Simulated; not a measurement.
# Charge state 0 of F_C in SiC (P6_3mc), part 2 of 2

One charge state (0) of a substitutional impurity in SiC (P6_3mc), run in a cell of 108 host atoms with 1 C taken out and 1 F put in.

Plane-wave PAW DFT, r2SCAN; relaxation and single points of a defect supercell.

So far: Set-up; Relaxing the atoms, r2SCAN.

### 2. Relaxing the atoms, r2SCAN (continued)

Level of this step: plane-wave PAW DFT, r2SCAN; relaxation of all atoms of a defect supercell; PAW set soft_1.

Step by step (22 of 29):

| step | energy less that of the first step (eV) | largest force component (eV/Å) |
| --- | --- | --- |
| 1 | 0.0000 | 5.5987 |
| 2 | -4.3951 | 2.6087 |
| 4 | -6.3482 | 0.6654 |
| 5 | -6.5397 | 0.6488 |
| 6 | -6.6898 | 0.7058 |
| 8 | -6.9324 | 0.5084 |
| 9 | -7.0084 | 0.2712 |
| 10 | -6.6190 | 1.1317 |
| 12 | -7.0319 | 0.0359 |
| 13 | -7.0323 | 0.0327 |
| 14 | -7.0325 | 0.0277 |
| 16 | -7.0350 | 0.1243 |
| 17 | -6.7999 | 0.9134 |
| 18 | -7.0105 | 0.3019 |
| 20 | -7.0351 | 0.2500 |
| 21 | -7.0414 | 0.0921 |
| 22 | -7.0375 | 0.1576 |
| 24 | -7.0441 | 0.0549 |
| 25 | -7.0468 | 0.0795 |
| 26 | -7.0481 | 0.0723 |
| 28 | -7.0475 | 0.0768 |
| 29 | -7.0498 | 0.0093 |

Relaxation steps 10, 17, 18, 20, 22, 27, 28 were tried and not accepted.

The atoms that moved most (Å, from the sites as typed, ahead of the random displacement, the mean shift of all atoms taken out):

| atom | dx | dy | dz | length |
| --- | --- | --- | --- | --- |
| F59 | 0.663 | 0.258 | -0.471 | 0.854 |
| Si101 | 0.016 | 0.448 | -0.155 | 0.474 |
| Si89 | 0.245 | -0.059 | -0.124 | 0.280 |
| Si51 | -0.215 | -0.116 | -0.022 | 0.246 |
| Si53 | -0.010 | 0.003 | 0.236 | 0.236 |
| C93 | -0.111 | -0.070 | -0.082 | 0.155 |
| C56 | 0.055 | 0.036 | 0.129 | 0.145 |
| C57 | -0.083 | -0.001 | 0.046 | 0.095 |

The largest force component ends at 0.0093 eV/Å, within the tolerance of 0.02 eV/Å. The energy fell by 7.05 eV, counted from the randomly displaced start.

Neighbours of F59 at the end:

| atom | distance (Å) |
| --- | --- |
| Si89 | 1.670 |
| Si101 | 2.095 |
| Si53 | 2.492 |
| Si51 | 2.525 |
| C95 | 2.548 |
| C92 | 2.584 |
| C107 | 2.655 |
| C104 | 2.700 |
| Si50 | 2.739 |

### 3. Single point

The relaxed structure is kept and the sampling changed to a 2×2×2 shifted mesh. This run also reports how far each state near the gap is spread, and the spin density at the nuclei.

The sampling is now a 2×2×2 shifted mesh.

Input file q0_M1.point/input.yaml:

```yaml
crystal:
  checkpoint: "../q0_M1.relax.run"
  host: checkpoint
basis:
  ecutwfc: 500
  xc_grid: 2
hamiltonian:
  xc: r2scan
  pseudopotentials: { kind: paw, paw: { folder: soft_1 } }
kpoints:
  mp_grid: { grid: [2, 2, 2], shift: [0.5, 0.5, 0.5] }
magnetization:
  spin_polarized: true
  initial_magnetization: 1
  spin_locking: { lock_magnetization: hard }
scf:
  occupations: { method: fermi_dirac, width: 0.01 }
  max_iter: 100
output:
  forces: true
  eigenvalues: true
  charged_corrections:
    epsilon: [7.09, 7.09, 7.35]
    static_epsilon: [10.43, 10.43, 10.95]
    defect_position: [0.555556, 0.444444, 0.541528]
  eigenstates: { localisation: true }
  populations: true
  efg: {}
checkpoint:
  read: "../q0_M1.relax.run"
  write: "../q0_M1.point.run"
  compress: false
  write_wavefunctions: false
  write_every: 100000
```

Started as:

```console
dft run input.yaml --threads 4 --pin off --max-ram 15073MiB --backend cpu --events-out ev --progress --plain --runs-dir out
```

Numbers of over 12 decimals in the logs are rounded to 6 here.

The program printed:

```text
[...]
crystal.checkpoint: the structure is that of <dir>, a `relax` run, at its step 29: its result, under r2scan at a charge of 0 e; 108 atoms read, 0 with a starting moment; crystal.structure_sha256 for this input is
[...]
Crystal: 108 atoms, lattice volume = 1116.095 Å³
Basis set: ecut = 500 eV, 28399 PW (Γ), exchange–correlation on 144×144×240 points (8 copies of the dense FFT grid, shifted against one another)
Bands: 326, of which v1, the nominal top of the filled ones, is band 218 counted from 1 (217 counted from 0)
Symmetry: 1 space group operations
[...]
k-points: 4 of 8 (time reversal used)
[...]
Stability of the state it starts from, as read at its close in the collinear treatment: not read, because the mixer in use, unlike msr1, does not test its closes by its own steps (another_mixer); its run was given moments
Starting moments: Σ|m| = 1 μB on 108 of 108 sites; this step starts from the density that it was given
[...]
SCF iter  11: F=-48684.721686 eV  HF=-48684.721686 eV  |F-HF|=1.68e-9  |Δ(HF+E_count)|=   5.17e-9  Δρ=5.16e-7 (↑5.16e-7 ↓4.89e-7)  dr2=8.67e-9  dr2_τ=3.48e-11  dr2_m=1.23e-10  M=1.000 μB ∫|m|=1.143 μB  ethr=4.98e-12  ⟨swp⟩=3.5  Hψ=5681  notcnv=0
SCF 1 converged in 11 iterations: F = -48684.721686 eV  dr2 = 8.67e-9
[...]
this state was not tested for a lower state beside it, because the mixer in use, unlike msr1, does not test its closes by its own steps (another_mixer; see scf.mixing.algorithm and scf.lower_state_search)
SCF converged after 11 iterations
Magnetization: 1.0000 μB (218.0000 up, 217.0000 down)
Absolute magnetization: 1.1465 μB (∫|ρ↑−ρ↓|, with the PAW one-centre terms)
[...]
Per-site moments (μB) at R_I (Å): [(0.000367987, 0.776183), (0.00236734, 0.773931), (0.000982163, 0.773916), [... 105 left out ...]
Free energy (F): -48684.721686 eV
[...]
Internal energy: -48684.721686 eV  (E = F + TS)
E sigma→0 (E₀):  -48684.721686 eV
Fermi energy:    11.818459 (↑ 11.823102, ↓ 10.917596) eV
[...]
--- Forces (eV/Å), atoms counted from 1 ---
  atom   1  Si     0.04112608    -0.02190346     0.03364919
  atom   2  Si    -0.03011994     0.01664649     0.03711969
  [... 20 atoms left out ...]
  atom  23  C     -0.05940903     0.03402539     0.03930808
  [... 23 atoms left out ...]
  atom  47  C     -0.03464437     0.01928640     0.00694397
  [... 3 atoms left out ...]
  atom  51  Si     0.15275545     0.08874646     0.11134112
  [... 1 atom left out ...]
  atom  53  Si    -0.05188522    -0.09977638    -0.13462519
  [... 2 atoms left out ...]
  atom  56  C      0.07770153    -0.03670144    -0.04941859
  [... 2 atoms left out ...]
  atom  59  F      0.01303608    -0.02160413    -0.00213417
  [... 11 atoms left out ...]
  atom  71  C     -0.11156852    -0.01265731    -0.04893683
  [... 17 atoms left out ...]
  atom  89  Si     0.04118128    -0.01913839     0.00066048
  [... 3 atoms left out ...]
  atom  93  C     -0.02313851    -0.01960302    -0.01837097
  [... 7 atoms left out ...]
  atom 101  Si    -0.00319088     0.27087479    -0.06884731
  [... 7 atoms left out ...]
  max |Σ_I F_I| component: 4.56e-2 eV/Å
--- PAW observables at the nuclei: V_zz in 10²¹ V/m², potentials from the cell's mean, atoms counted from 1 ---
  [... 44 lines on atoms farther from the defect left out ...]
  atom  23  C  V_zz =    +0.248132   η = 0.7572   by run symmetry: allowed
            electrostatic potential = -418.665849 V   contact ρ = 865.584219 e/Å³   contact ρ_s (e/Å³): all electrons +0.088850, valence +0.086860
  [... 46 lines on atoms farther from the defect left out ...]
  atom  47  C  V_zz =    -0.516354   η = 0.2471   by run symmetry: allowed
[...]
atom  51  Si V_zz =    -2.439390   η = 0.8877   by run symmetry: allowed
[...]
atom  53  Si V_zz =    -2.801697   η = 0.7422   by run symmetry: allowed
[...]
atom  56  C  V_zz =    +1.125904   η = 0.1119   by run symmetry: allowed
[...]
atom  59  F  V_zz =   +13.850095   η = 0.1282   by run symmetry: allowed
[...]
atom  71  C  V_zz =    -0.726452   η = 0.3667   by run symmetry: allowed
[...]
atom  89  Si V_zz =    +9.005091   η = 0.1473   by run symmetry: allowed
[...]
atom  93  C  V_zz =    +0.934016   η = 0.3306   by run symmetry: allowed
[...]
atom 101  Si V_zz =    +6.683674   η = 0.1496   by run symmetry: allowed
[...]
--- Band table (eV; the first three rows and the last of 8) ---
[...]
[... further k-points left out ...]
--- Löwdin populations: 108 sites ---
  site symbol       q [e]    m [muB]
     0     Si      2.9329     0.0018
     1     Si      2.9486     0.0065
  [... 20 atoms left out ...]
    22      C      4.9738     0.0077
  [... 23 atoms left out ...]
    46      C      4.9841     0.0327
  [... 3 atoms left out ...]
    50     Si      3.2437     0.0166
  [... 1 atom left out ...]
    52     Si      3.2451     0.0086
  [... 2 atoms left out ...]
    55      C      4.9362     0.0010
  [... 2 atoms left out ...]
    58      F      7.4400     0.0126
  [... 11 atoms left out ...]
    70      C      4.9488    -0.0097
  [... 17 atoms left out ...]
    88     Si      2.7513     0.0201
  [... 3 atoms left out ...]
    92      C      4.9270     0.0035
  [... 7 atoms left out ...]
   100     Si      3.0399     0.3941
  [... 7 atoms left out ...]
  spilling = 0.010369 (of n_electrons = 435.000000)
```

Elapsed: 9.5 min, on 4 threads of Arm Neoverse V1, shared host; peak memory 9.2 GiB.

Under r2SCAN at a 2×2×2 shifted mesh the largest force component on this structure is 0.27 eV/Å, so it isn't at rest in these settings.

States next to the filling edge at the first k-point, on the run's own zero (eigenstates.tsv). The participation number counts the atoms that a state is spread over, of 108; bands count from 0.

| spin | band | energy (eV) | occupation | participation | largest share on | share |
| --- | --- | --- | --- | --- | --- | --- |
| down | 211 | 8.724 | 1.00 | 70.3 | C68 | 0.03 |
| down | 212 | 8.809 | 1.00 | 78.5 | C7 | 0.02 |
| down | 213 | 8.899 | 1.00 | 75.4 | C22 | 0.02 |
| down | 214 | 8.947 | 1.00 | 74.8 | C55 | 0.02 |
| down | 215 | 9.070 | 1.00 | 76.0 | C31 | 0.02 |
| down | 216 | 9.806 | 1.00 | 10.3 | Si51 | 0.19 |
| down | 217 | 12.071 | 0.00 | 49.5 | Si101 | 0.08 |
| down | 218 | 12.264 | 0.00 | 90.3 | Si28 | 0.02 |
| down | 219 | 12.412 | 0.00 | 77.1 | Si88 | 0.02 |
| down | 220 | 12.589 | 0.00 | 84.9 | Si53 | 0.03 |
| down | 221 | 12.764 | 0.00 | 87.7 | Si51 | 0.03 |
| up | 212 | 8.802 | 1.00 | 78.3 | C7 | 0.02 |
| up | 213 | 8.893 | 1.00 | 75.1 | C22 | 0.03 |
| up | 214 | 8.942 | 1.00 | 74.3 | C55 | 0.02 |
| up | 215 | 9.063 | 1.00 | 75.8 | C31 | 0.02 |
| up | 216 | 9.753 | 1.00 | 10.6 | Si51 | 0.19 |
| up | 217 | 11.474 | 1.00 | 13.9 | Si101 | 0.23 |
| up | 218 | 12.232 | 0.00 | 98.3 | Si51 | 0.02 |
| up | 219 | 12.358 | 0.00 | 67.6 | Si64 | 0.03 |
| up | 220 | 12.489 | 0.00 | 93.5 | Si53 | 0.02 |
| up | 221 | 12.718 | 0.00 | 93.9 | Si87 | 0.02 |
| up | 222 | 12.778 | 0.00 | 22.8 | Si51 | 0.13 |

Under r2SCAN at the first k-point of a 2×2×2 shifted mesh, the highest filled state is spin up, spread over 14 of 108 atoms, and the lowest empty one, 0.60 eV above it, is spin down, spread over 49 of 108 atoms.

Valence electrons by atom (Löwdin), nearest atoms first, with the excess over far atoms of the same element, which can also hold differences between inequivalent host sites (the log counts sites from 0):

| atom | distance from the centre (Å) | electrons | excess |
| --- | --- | --- | --- |
| F59 | 0.86 | 7.440 | - |
| Si53 | 1.82 | 3.245 | 0.302 |
| Si51 | 1.88 | 3.244 | 0.301 |
| Si89 | 2.16 | 2.751 | -0.192 |
| Si101 | 2.36 | 3.040 | 0.097 |
| C93 | 2.94 | 4.927 | -0.049 |
| C56 | 2.94 | 4.936 | -0.040 |
| C47 | 3.03 | 4.984 | 0.008 |

The largest moments in the atoms' spheres: Si101 0.07, C11 0.02, C47 0.02, Si77 0.01, F59 0.01, C83 0.01 μB.

Contact couplings A = (2/3) μ0 ge μB gN μN ρs / (2S h), for each element's most abundant magnetic isotope:

| atom | isotope | distance from the centre (Å) | contact spin density (e/Å³) | A (MHz) |
| --- | --- | --- | --- | --- |
| F59 | 19F | 0.86 | 0.528 | 329.3 |
| Si101 | 29Si | 2.36 | 0.954 | -125.7 |
| Si50 | 29Si | 3.12 | 0.391 | -51.5 |
| C47 | 13C | 3.03 | 0.293 | 48.7 |
| C11 | 13C | 3.11 | 0.281 | 46.8 |
| Si77 | 29Si | 4.74 | 0.286 | -37.6 |
| Si51 | 29Si | 1.88 | 0.222 | -29.2 |
| C83 | 13C | 5.32 | 0.150 | 25.0 |
| Si38 | 29Si | 4.44 | 0.174 | -22.9 |
| C105 | 13C | 4.34 | 0.137 | 22.9 |

From the caveats of place-levels on the r2SCAN run of this state at a 2×2×2 shifted mesh, each cut to its opening words:

- charge 0 (1 μB): its sublattices stand up to 0.0402 Å off the host's, which by the two runs' forces adds about -0.02 eV to its energy against the host's, and moves the band [...]
- charge 0 (1 μB): flagged: stability check not made

### 4. Results

```yaml
charge: 0
total_moment: 1.00 μB, locked in the input
energy_gained_in_the_first_finished_relaxation_of_this_state_as_set_up: 7.05 eV, from the randomly displaced start
largest_displacement_from_the_ideal_sites: 0.85 Å
neighbours_of_f59: Si 1.67, Si 2.09, Si 2.49, Si 2.53, C 2.55, C 2.58 Å
move_of_f59_off_its_site: 0.85 Å
highest_filled_state_at_the_first_k_point: spin up, spread over 14 of 108 atoms
lowest_empty_state_at_the_first_k_point: 0.60 eV above it, spin down, spread over 49 of 108 atoms
```

In words: At charge 0 the cell relaxes by 7.05 eV from its start (a figure that depends in part on that start) in its first finished relaxation; after the last one (r2SCAN) atoms stand up to 0.85 Å from the ideal sites; at the first k-point the highest filled state is spread over 14 of 108 atoms and the lowest empty one lies 0.60 eV above it. place-levels (r2SCAN) holds charge 0 at 1 μB, and puts (+1/0) at 2.33 eV and (0/−1) at 2.59 eV (with band filling) above the valence top, with a gap of 2.37 eV. The energy fell by 7.050 eV from the randomly displaced start; against the sites as typed, F59 ends farthest off, by 0.85 Å, once the mean shift is taken out. F59 ends 0.86 Å from where it was put, so the defect's name tells the start alone. What this leaves open: r2SCAN makes the gap too small and tends to spread out bound carriers; force components of up to 0.27 eV/Å remain in a run at the final settings.

[Logs are printed without paths, hosts, clocks, repeated set-up lines and the standing remarks that a program may print on its own settings, such as how far it seeks lower states.]

[Hosts, paths, dates, database ids (printed as entryN), source tags and the programs' standing remarks are cut or masked in the printed files.]

[A defect's name tells the site on which it was built; relaxed atoms can leave that site.]

[For some hosts the program warned that the k-mesh of the response run may be too coarse for force constants and the static dielectric constant; such warnings are not shown here.]
